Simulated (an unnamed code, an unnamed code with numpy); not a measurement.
**AcBr3: doping and the phonons**

Wanted: phonon shifts of AcBr3 against carrier density.

Main program and level: unnamed code; DFT PBEsol, scalar-relativistic, plane waves, PAW.

This is a report of a sequence of runs, with most program output left out.

The database entry behind the starting cell is an old determination (1948), so it need not match the best structure at ambient conditions.

## (1) The starting structure

Symmetry: P6_3/m, No. 176, hexagonal system. The conventional cell has a = 8.070 Å, b = 8.070 Å, c = 4.690 Å, α = 90.00°, β = 90.00°, γ = 120.00°. Nearest to Ac lie 9 Br at 3.20 to 3.22 Å. Nearest to Br lie 3 Ac at 3.20 to 3.22 Å. Farther neighbours and most contacts between anions are not listed.

## (2) Run at the given cell

The cell keeps its given size, so that the results do not carry the functional's error in volume. The ions relax in it.

Input file input.yaml:

```yaml
crystal:
  lattice:
    - [8.07, 0.0, 0.0]
    - [-4.035, 6.988825, 0.0]
    - [0.0, 0.0, 4.69]
  atoms:
    - { symbol: Ac, position: [0.333333, 0.666667, 0.25] }
    - { symbol: Ac, position: [0.666667, 0.333333, 0.75] }
    - { symbol: Br, position: [0.375, 0.292, 0.25] }
    - { symbol: Br, position: [0.083, 0.375, 0.75] }
    - { symbol: Br, position: [0.708, 0.083, 0.25] }
    - { symbol: Br, position: [0.625, 0.708, 0.75] }
    - { symbol: Br, position: [0.917, 0.625, 0.25] }
    - { symbol: Br, position: [0.292, 0.917, 0.75] }
kpoints:
  mp_grid: { grid: [3, 3, 6] }
hamiltonian:
  xc: pbesol
scf:
  occupations: { method: gaussian, width: 0.02 }
output:
  forces: true
  stress: true
  eigenvalues: true
  populations: true
  write_density: true
  write_potential: true
  elf: true
  volumetric_format: npy
relax:
  adjacent_minimum: "off"
  f_tol: 0.001
  max_steps: 60
```

Started as:

```sh
> dft run input.yaml --threads 4 --pin off --max-ram 9216MiB --backend cpu --events-out ev --progress --plain --runs-dir out
```

The job ended after 24 s (4 threads of Arm Neoverse V2, shared host; peak memory 1.4 GiB).

Relaxation path:

| step | energy less that of the first step (eV) | largest force component (eV/Å) |
| --- | --- | --- |
| 1 | 0.0000 | 0.3205 |
| 2 | -0.0831 | 0.0452 |
| 3 | -0.0846 | 0.0012 |
| 4 | -0.0846 | 0.0011 |
| 5 | -0.0846 | 0.0000 |

Forces are held to the 12 operations that the run works with; a distortion that breaks them can't arise in this run.

The atoms that moved most (Å):

| atom | dx | dy | dz | length |
| --- | --- | --- | --- | --- |
| Br7 | 0.026 | -0.083 | 0.000 | 0.087 |
| Br5 | -0.084 | 0.019 | 0.000 | 0.087 |
| Br3 | 0.059 | 0.063 | 0.000 | 0.087 |
| Br4 | -0.026 | 0.083 | 0.000 | 0.087 |
| Br8 | 0.084 | -0.019 | 0.000 | 0.087 |
| Br6 | -0.059 | -0.063 | 0.000 | 0.087 |

This step gave:

| Property | Result |
| --- | --- |
| free energy | -48152.4301 eV |
| pressure | -0.4151 GPa |
| energy per atom | -6019.0538 eV |
| volume per atom | 33.06 Å³/atom |
| VBM k | 0, 0, 0 |
| CBM k | 0, 0, 0 |
| gap on the ground-state mesh | 4.021 eV |
| direct gap on the ground-state mesh | 4.021 eV |

Valence density in the ab plane at fractional z = 0.250, with atoms of Ac and Br within 0.2 Å of it. It is the smooth field of the valence electrons, not physical close to the nuclei.

Ten steps, logarithmic in the rise over the least value, from '_' (0 e/Å³) to '@' (17 e/Å³), each cell a mean:
```
____________________....::--====--::..________
________________........::::::::....__________
______________....................____________
......______....::--::::......______________..
::..........::--==++==--....____________....::
--::::....::==**####++--....__________..::----
==--::..::==**%%%%%%++--..__________..::--====
==--::..::++%%@@@@%%++::..__________::--==--==
==--::::--**%%%%%%++--....________..--==--::--
--::..::--++****++--....________..::--==----==
::......--======::::........__....::--======--
........::::::::..::::::..........::--------::
______..........::------::........::::::::....
__________....::--======--::................__
__________..::--==--====--::..__..........____
________....--==--::====--....__..........____
________..::====----==--::........::::......__
________..::========--::......::::----::....__
________..::--==----::......::--======--::..__
________..::::::::........::--==--====--::..__
________............__....--==--::--==--..____
______________________..::--==----==--::..____
______________________..::--======--::..______
```
Columns run along a (8.1 Å), rows up along b (8.1 Å). Atoms in or near the plane, at fractional coordinates: Ac at (0.33, 0.67), Br at (0.39, 0.30), Br at (0.70, 0.09), Br at (0.91, 0.61).

ELF in the ab plane at fractional z = 0.250, with atoms of Ac and Br within 0.2 Å of it. It is the smooth field of the valence electrons, not physical close to the nuclei.

Values, 12 rows by 16 columns, each cell a mean:
```
0.02 0.01 0.01 0.01 0.01 0.01 0.03 0.20 0.61 0.83 0.84 0.77 0.56 0.23 0.02 0.01
0.39 0.25 0.07 0.02 0.03 0.16 0.29 0.28 0.23 0.31 0.33 0.19 0.05 0.01 0.12 0.33
0.81 0.67 0.24 0.11 0.46 0.63 0.62 0.68 0.37 0.05 0.02 0.01 0.03 0.30 0.69 0.82
0.84 0.76 0.25 0.51 0.50 0.10 0.24 0.67 0.31 0.02 0.01 0.03 0.37 0.80 0.76 0.60
0.84 0.55 0.32 0.67 0.33 0.25 0.58 0.42 0.07 0.02 0.02 0.22 0.73 0.68 0.08 0.22
0.63 0.17 0.30 0.64 0.65 0.54 0.34 0.30 0.36 0.19 0.06 0.38 0.80 0.72 0.57 0.79
0.12 0.03 0.07 0.16 0.21 0.45 0.73 0.83 0.78 0.49 0.11 0.31 0.67 0.74 0.64 0.42
0.01 0.01 0.02 0.21 0.67 0.77 0.41 0.55 0.84 0.53 0.11 0.10 0.17 0.15 0.08 0.03
0.01 0.01 0.14 0.63 0.86 0.31 0.11 0.64 0.71 0.24 0.16 0.38 0.49 0.48 0.31 0.08
0.01 0.03 0.38 0.79 0.89 0.79 0.78 0.62 0.22 0.32 0.71 0.77 0.79 0.85 0.66 0.20
0.00 0.06 0.40 0.67 0.72 0.62 0.36 0.11 0.33 0.78 0.54 0.09 0.50 0.88 0.66 0.16
0.00 0.02 0.08 0.14 0.12 0.06 0.03 0.19 0.68 0.84 0.41 0.43 0.83 0.75 0.35 0.04
```
Columns run along a (8.1 Å), rows up along b (8.1 Å). Atoms in or near the plane, at fractional coordinates: Ac at (0.33, 0.67), Br at (0.39, 0.30), Br at (0.70, 0.09), Br at (0.91, 0.61).

Electrostatic potential energy in the ab plane at fractional z = 0.250, with atoms of Ac and Br within 0.2 Å of it. With pseudopotentials it is smooth inside the atoms' cores, unlike the true potential.

Values in eV, 12 rows by 16 columns, each cell a mean:
```
 12  12  12  11  11  10   9   8   7   1  -5   4  10  12  12  12
 12  11  11  10   7   4   0   0   4   7   9  11  12  12  12  12
  6   9   9   5  -7 -33 -45 -23  -2   6  10  11  12  11   9   6
-21   5   5 -11 -52 -19 -56 -32   0   8  10  11  11   3 -27 -45
-16   5   0 -31 -61 -40 -42  -5   6  10  11  11   5 -36 -70 -65
  7   7   0 -14 -27 -15   0   7   9  11  11   9   0 -34 -42 -15
 10   8   5   3   4   5   2  -2   5   9  10   9   7   5   7  10
 11  10   9   9   6 -22 -55 -51  -7   8  10  10  10  10  11  11
 11  11  11   9 -12 -62 -69 -36   3   9  10   9   8   9  10  11
 12  12  11   8  -7 -28 -16   5  10   9   3 -17 -22  -1   9  12
 12  12  12  11   9   9  10  11  10  -1 -45 -69 -54  -4  10  12
 12  12  12  12  11  11  11  10   8 -17 -59 -54 -15   9  12  12
```
Columns run along a (8.1 Å; values clipped at the 3rd and 97th percentile), rows up along b (8.1 Å). Atoms in or near the plane, at fractional coordinates: Ac at (0.33, 0.67), Br at (0.39, 0.30), Br at (0.70, 0.09), Br at (0.91, 0.61).

## (3) Ground state, charge -0.32 e/cell

A self-consistent run at this geometry gives its density, potential and energy.

Input file input.yaml:

```yaml
crystal:
  lattice:
    - [8.0699999951, 0.0, 0.0]
    - [-4.0349999975, 6.9888250043, 0.0]
    - [0.0, 0.0, 4.69]
  atoms:
    - { symbol: Ac, position: [0.3333333333, 0.6666666667, 0.25] }
    - { symbol: Ac, position: [0.6666666667, 0.3333333333, 0.75] }
    - { symbol: Br, position: [0.386837846, 0.3010796693, 0.25] }
    - { symbol: Br, position: [0.0857581767, 0.386837846, 0.75] }
    - { symbol: Br, position: [0.6989203307, 0.0857581767, 0.25] }
    - { symbol: Br, position: [0.613162154, 0.6989203307, 0.75] }
    - { symbol: Br, position: [0.9142418233, 0.613162154, 0.25] }
    - { symbol: Br, position: [0.3010796693, 0.9142418233, 0.75] }
total_charge: -0.32
kpoints:
  mp_grid: { grid: [6, 6, 8] }
hamiltonian:
  xc: pbesol
scf:
  occupations: { method: fermi_dirac, width: 0.026 }
  n_extra_bands: 14
output:
  forces: true
  stress: true
  eigenvalues: true
  populations: true
```

Wall time 25 s (4 threads); peak memory 1.7 GiB.

This step gave:

- free energy: -48149.4647 eV
- energy at zero smearing: -48149.4616 eV
- smearing term TS: 0.006029 eV
- energy per atom: -6018.6827 eV

Force by atom:

| atom | x (eV/Å) | y (eV/Å) | z (eV/Å) | size |
| --- | --- | --- | --- | --- |
| Ac1 | 0.0000 | 0.0000 | 0.0000 | 0.0000 |
| Ac2 | 0.0000 | 0.0000 | 0.0000 | 0.0000 |
| Br3 | -0.0483 | -0.0331 | 0.0000 | 0.0585 |
| Br4 | 0.0045 | -0.0584 | 0.0000 | 0.0585 |
| Br5 | 0.0528 | -0.0253 | 0.0000 | 0.0585 |
| Br6 | 0.0483 | 0.0331 | 0.0000 | 0.0585 |
| Br7 | -0.0045 | 0.0584 | 0.0000 | 0.0585 |
| Br8 | -0.0528 | 0.0253 | 0.0000 | 0.0585 |

## (4) Phonons, charge -0.32 e/cell

Phonons follow from the second derivative of the energy, found here by linear response.

input.yaml: that of step 3 with these lines changed.

```diff
@@ -23,5 +23,4 @@
 output:
-  forces: true
-  stress: true
   eigenvalues: true
-  populations: true
+phonons:
+  method: dfpt
```

Elapsed: 7.4 min, on 4 threads; peak memory 6.5 GiB.

Numbers from this step:

| Item | Value |
| --- | --- |
| point group | 6/m |

## (5) Self-consistent run, charge -0.08 e/cell

input.yaml: that of step 4 with these lines changed.

```diff
@@ -14,3 +14,3 @@
     - { symbol: Br, position: [0.3010796693, 0.9142418233, 0.75] }
-total_charge: -0.32
+total_charge: -0.08
 kpoints:
@@ -23,4 +23,5 @@
 output:
+  forces: true
+  stress: true
   eigenvalues: true
-phonons:
-  method: dfpt
+  populations: true
```

Run time: 28 s. Hardware: 4 threads; peak memory 1.7 GiB; 1.8 min of CPU time.

## (6) Phonons, charge -0.08 e/cell

input.yaml: that of step 5 with these lines changed.

```diff
@@ -23,5 +23,4 @@
 output:
-  forces: true
-  stress: true
   eigenvalues: true
-  populations: true
+phonons:
+  method: dfpt
```

Wall time 7.3 min (4 threads); peak memory 6.5 GiB; 29 min of CPU time.

## (7) Ground state, charge 0 e/cell

input.yaml: that of step 6 with these lines changed.

```diff
@@ -14,3 +14,2 @@
     - { symbol: Br, position: [0.3010796693, 0.9142418233, 0.75] }
-total_charge: -0.08
 kpoints:
@@ -23,4 +22,5 @@
 output:
+  forces: true
+  stress: true
   eigenvalues: true
-phonons:
-  method: dfpt
+  populations: true
```

Wall time 23 s (4 threads); peak memory 1.7 GiB.

At this level the gap is 4.02 eV on the k-mesh of the self-consistent run, which can miss the band edges.

## (8) Phonons, charge 0 e/cell

input.yaml: that of step 7 with these lines changed.

```diff
@@ -22,5 +22,4 @@
 output:
-  forces: true
-  stress: true
   eigenvalues: true
-  populations: true
+phonons:
+  method: dfpt
```

Wall time 6.7 min (4 threads); peak memory 6.5 GiB; 26 min of CPU time.

## (9) Ground state, charge 0.08 e/cell

input.yaml: that of step 8 with these lines changed.

```diff
@@ -14,2 +14,3 @@
     - { symbol: Br, position: [0.3010796693, 0.9142418233, 0.75] }
+total_charge: 0.08
 kpoints:
@@ -22,4 +23,5 @@
 output:
+  forces: true
+  stress: true
   eigenvalues: true
-phonons:
-  method: dfpt
+  populations: true
```

Wall time 29 s (4 threads); peak memory 1.7 GiB; 1.9 min of CPU time.

## (10) Phonons, charge 0.08 e/cell

input.yaml: that of step 9 with these lines changed.

```diff
@@ -23,5 +23,4 @@
 output:
-  forces: true
-  stress: true
   eigenvalues: true
-  populations: true
+phonons:
+  method: dfpt
```

Wall time 7.1 min (4 threads); peak memory 6.5 GiB; 28 min of CPU time.

## (11) Ground state, charge 0.32 e/cell

input.yaml: that of step 10 with these lines changed.

```diff
@@ -14,3 +14,3 @@
     - { symbol: Br, position: [0.3010796693, 0.9142418233, 0.75] }
-total_charge: 0.08
+total_charge: 0.32
 kpoints:
@@ -23,4 +23,5 @@
 output:
+  forces: true
+  stress: true
   eigenvalues: true
-phonons:
-  method: dfpt
+  populations: true
```

The job ended after 26 s (4 threads; peak memory 1.7 GiB).

## (12) Phonons, charge 0.32 e/cell

input.yaml: that of step 11 with these lines changed.

```diff
@@ -23,5 +23,4 @@
 output:
-  forces: true
-  stress: true
   eigenvalues: true
-  populations: true
+phonons:
+  method: dfpt
```

The job ended after 7.2 min (4 threads; peak memory 6.5 GiB).

## (13) The series

This step: DFT PBEsol, scalar-relativistic, plane waves, PAW (unnamed code with numpy post-processing).

At the cell of the ground state; adiabatic phonons, no LO-TO term. Series, by row:

| cell charge x on a uniform background (positive: holes) (e/cell) | carriers (cm^-3) | pressure change (GPa) | gap between the band sets (eV) | Fermi level - valence top (eV) | largest force component (eV/Å) | highest Γ mode (cm⁻¹) | lowest optical Γ mode (cm⁻¹) | lowest mode off Γ (cm⁻¹) |
| --- | --- | --- | --- | --- | --- | --- | --- | --- |
| -0.32 | 1.21e21 | -0.139 | 4.028 | 4.412 | 0.0584 | 135.8 | 34.1 | - |
| -0.08 | 3.02e20 | -0.045 | 4.021 | 4.206 | 0.0182 | 145.2 | 56.9 | - |
| 0 | 0 | 0 | 4.021 | - | 1.00e-4 | 148.2 | 56.6 | - |
| 0.08 | 3.02e20 | 0.038 | 4.038 | 0.0042 | 0.0069 | 147.3 | 56.5 | - |
| 0.32 | 1.21e21 | 0.158 | 4.088 | -0.0499 | 0.0221 | 144.5 | 53.2 | - |

The frequency by cell charge x on a uniform background (positive: holes):

| cell charge x on a uniform background (positive: holes) (e/cell) | highest Γ mode (cm⁻¹) | lowest optical Γ mode (cm⁻¹) |
| --- | --- | --- |
| -0.320 | 136 | 34.1 |
| -0.080 | 145 | 56.9 |
| 0.000 | 148 | 56.6 |
| 0.080 | 147 | 56.5 |
| 0.320 | 144 | 53.2 |

## (14) Results

| Item | Value |
| --- | --- |
| cell charge x on a uniform background (positive: holes) (e/cell), first and last | -0.32 and 0.32 |
| pressure change (GPa), first and last | -0.139 and 0.158 |
| gap between the band sets (eV), first and last | 4.028 and 4.088 |
| Fermi level - valence top (eV), first and last | 4.412 and -0.0499 |
| largest force component (eV/Å), first and last | 0.0584 and 0.0221 |
| highest Γ mode (cm⁻¹), first and last | 135.8 and 144.5 |
| lowest optical Γ mode (cm⁻¹), first and last | 34.1 and 53.2 |

What this shows: With electrons at 1.2e21 cm⁻³ the highest zone-centre frequency falls by 8.4 %. With holes at 1.2e21 cm⁻³ the highest zone-centre frequency falls by 2.5 %. The highest zone-centre frequency goes from 148 to 144 cm⁻¹ at the last point. Frequencies are ranked by size, not followed by pattern, so where modes cross a single mode can soften far more than these figures show. In the members of the series only the zone centre was solved for the phonons. The ions stay at the places of the neutral crystal. The added charge is neutralised by a uniform background, so no dopant atoms are present, and the pressure of such a cell depends on that convention. Spin–orbit coupling is left out, which can shift and split bands of the heavier elements.

[Launcher and loader lines and one remark on files are left out of these logs.]

[Logs are printed without paths, hosts, clocks, repeated set-up lines and the standing remarks that a program may print on its own settings, such as how far it seeks lower states.]

[Hosts, paths, dates, database ids (printed as entryN), source tags and the programs' standing remarks are cut or masked in the printed files.]
